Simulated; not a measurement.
**CdTe (F-43m): spin-orbit coupling beyond the local functionals**

Aim: the spin-orbit change of the gap of CdTe (F-43m).

Main program and level: unnamed code; density functionals with and without spin-orbit coupling, plane waves, PAW.

**What was measured.**

- Gap 1.32 ± 0.02 eV: direct optical gap from Tauc analysis, 2.5 h deposition; UV-vis diffuse reflectance; film (electrodeposited 2.5 h on FTO, nearly stoichiometric) (“Electrodeposition of CdTe Thin Films for Solar Energy Water Splitting”, 2020, pmc:7177234).

- Gap 1.592 eV: near-band-edge L1 bound-exciton energy extrapolated to 0 K (Varshni), slightly below the true gap; temperature-dependent photoluminescence; 0 K; bulk crystal (vertical Bridgman single crystal) (“Photoluminescence characteristics of Cd1-xMnxTe single crystals grown by the vertical Bridgman method”, 2012, pmc:3275455).

- Gap 1.48 ± 0.02 eV: direct optical gap from Tauc analysis, 1.5 h deposition; UV-vis diffuse reflectance; film (electrodeposited 1.5 h on FTO, Te-rich) (“Electrodeposition of CdTe Thin Films for Solar Energy Water Splitting”, 2020, pmc:7177234).

Report form: the programs' logs are mostly left out.

## Step 1: Set-up

The structure is cubic, space group F-43m (No. 216). The conventional cell has a = 6.480 Å, b = 6.480 Å, c = 6.480 Å, α = 90.00°, β = 90.00°, γ = 90.00°. Nearest to Cd lie 4 Te at 2.81 Å. Nearest to Te lie 4 Cd at 2.81 Å. Farther neighbours and most contacts between anions are not listed.

The cell and positions come from the Crystallography Open Database and are kept as given unless a step says otherwise. Spin-orbit coupling is left out unless a step names it. The default PAW set here is soft_1. Its files were made with PBE.

## Step 2: HSE06, 4×4×4 mesh

This step: DFT, HSE06, plane waves, PAW.

File input.yaml:

```yaml
crystal:
  lattice:
    - [0.0, 3.24, 3.24]
    - [3.24, 0.0, 3.24]
    - [3.24, 3.24, 0.0]
  atoms:
    - { symbol: Cd, position: [0.0, 0.0, 0.0] }
    - { symbol: Te, position: [0.25, 0.25, 0.25] }
kpoints:
  mp_grid: { grid: [4, 4, 4] }
  band_path:
    path:
      - [0.0, 0.0, 0.0]
      - [-0.5, -0.5, 0.0]
      - [-0.375, -0.375, 0.25]
      - [-0.375, 0.0, 0.375]
      - [0.0, 0.0, 0.5]
      - [-0.5, -0.25, 0.25]
    npoints: 1
hamiltonian:
  xc: hse06
  pseudopotentials: { kind: paw, paw: { folder: "./paw" } }
scf:
  occupations: { method: fixed }
  n_extra_bands: 4
output:
  eigenvalues: true
```

Command:

```sh
$ dft run input.yaml --threads 3 --pin off --max-ram 92160MiB --backend cuda --events-out ev --progress --plain --runs-dir out --devices 1 --max-vram 13GiB
```

Wall time 22 s (1 × NVIDIA H100 80GB HBM3 (shared by 6 runs) with 3 threads of AMD EPYC 7R13 (Zen 3), shared host); peak memory 1.1 GiB; 11 s of CPU time.

This step gave:

- gap: 1.650 eV
- valence top at: Γ
- conduction bottom at: Γ
- least direct gap: 1.650 eV
- exact-exchange fraction: 0.25

The gap is direct, at Γ.

## Step 3: HSE06+SOC, 4×4×4 mesh

Spin-orbit coupling can split or shift the edges; a non-collinear run measures by how much.

This step: DFT, HSE06 with spin-orbit coupling, plane waves, PAW.

input.yaml, the sections that differ from step 2:

```yaml
hamiltonian:
  xc: hse06
  pseudopotentials: { kind: paw_fr, paw: { folder: "./paw" } }
scf:
  occupations: { method: fermi_dirac, width: 0.02 }
  n_extra_bands: 8
magnetization:
  noncollinear: true
  spin_orbit: true
# crystal, kpoints, output: as in step 2
```

Run time: 41 s. Hardware: 1 × NVIDIA H100 80GB HBM3 (shared by 6 runs) with 3 threads; peak memory 1.5 GiB.

This step gave:

```yaml
gap: 1.350 eV
valence_top_at: Γ
conduction_bottom_at: Γ
least_direct_gap: 1.350 eV
exact_exchange_fraction: 0.25
```

The gap stands −0.30 eV against HSE06.

## Step 4: Together

Times are wall times on 1 × NVIDIA H100 80GB HBM3 (shared by 6 runs) with 3 threads of AMD EPYC 7R13 (Zen 3), shared host, good to a factor of about two.

```csv
level,gap (eV),with coupling (eV),change (eV),time,with coupling
HSE06,1.65,1.35,−0.30,22 s,41 s
```

## Step 5: Results

```json
{"HSE06": "1.65 eV", "HSE06+SOC": "1.35 eV"}
```

What this shows: Spin-orbit coupling changes the gap by −0.30 eV and the least direct gap by −0.30 eV. Against experiment, by HSE06+SOC: the direct gap of 1.35 eV lies +0.03 eV from the measured 1.32 ± 0.02 eV (direct, 2020); the direct gap of 1.35 eV lies −0.24 eV from the measured 1.592 eV (exciton, 0 K, 2012); the direct gap of 1.35 eV lies −0.13 eV from the measured 1.48 ± 0.02 eV (direct, 2020). An exciton line or allowed optical edge lies below the quasiparticle gap by the binding energy; a forbidden edge can push the onset above it. The lattice is static and excitons are left out.

[Paths, hosts, dates, memory and timing lines, banners, echoed tables and standing remarks are left out of the program output.]

[Logs are printed without paths, hosts, clocks, repeated set-up lines and the standing remarks that a program may print on its own settings, such as how far it seeks lower states.]

[Runs of the session that timed out or met a known fault of the program may be left out.]

[Cells called generated may have been cut or substituted from an entry of the Crystallography Open Database or the Materials Project.]

[Hosts, paths, dates, database ids (printed as entryN), source tags and the programs' standing remarks are cut or masked in the printed files.]

[A measured exciton line marks the direct gap, and lies below it by the binding energy; an indirect gap isn't to be set against it.]
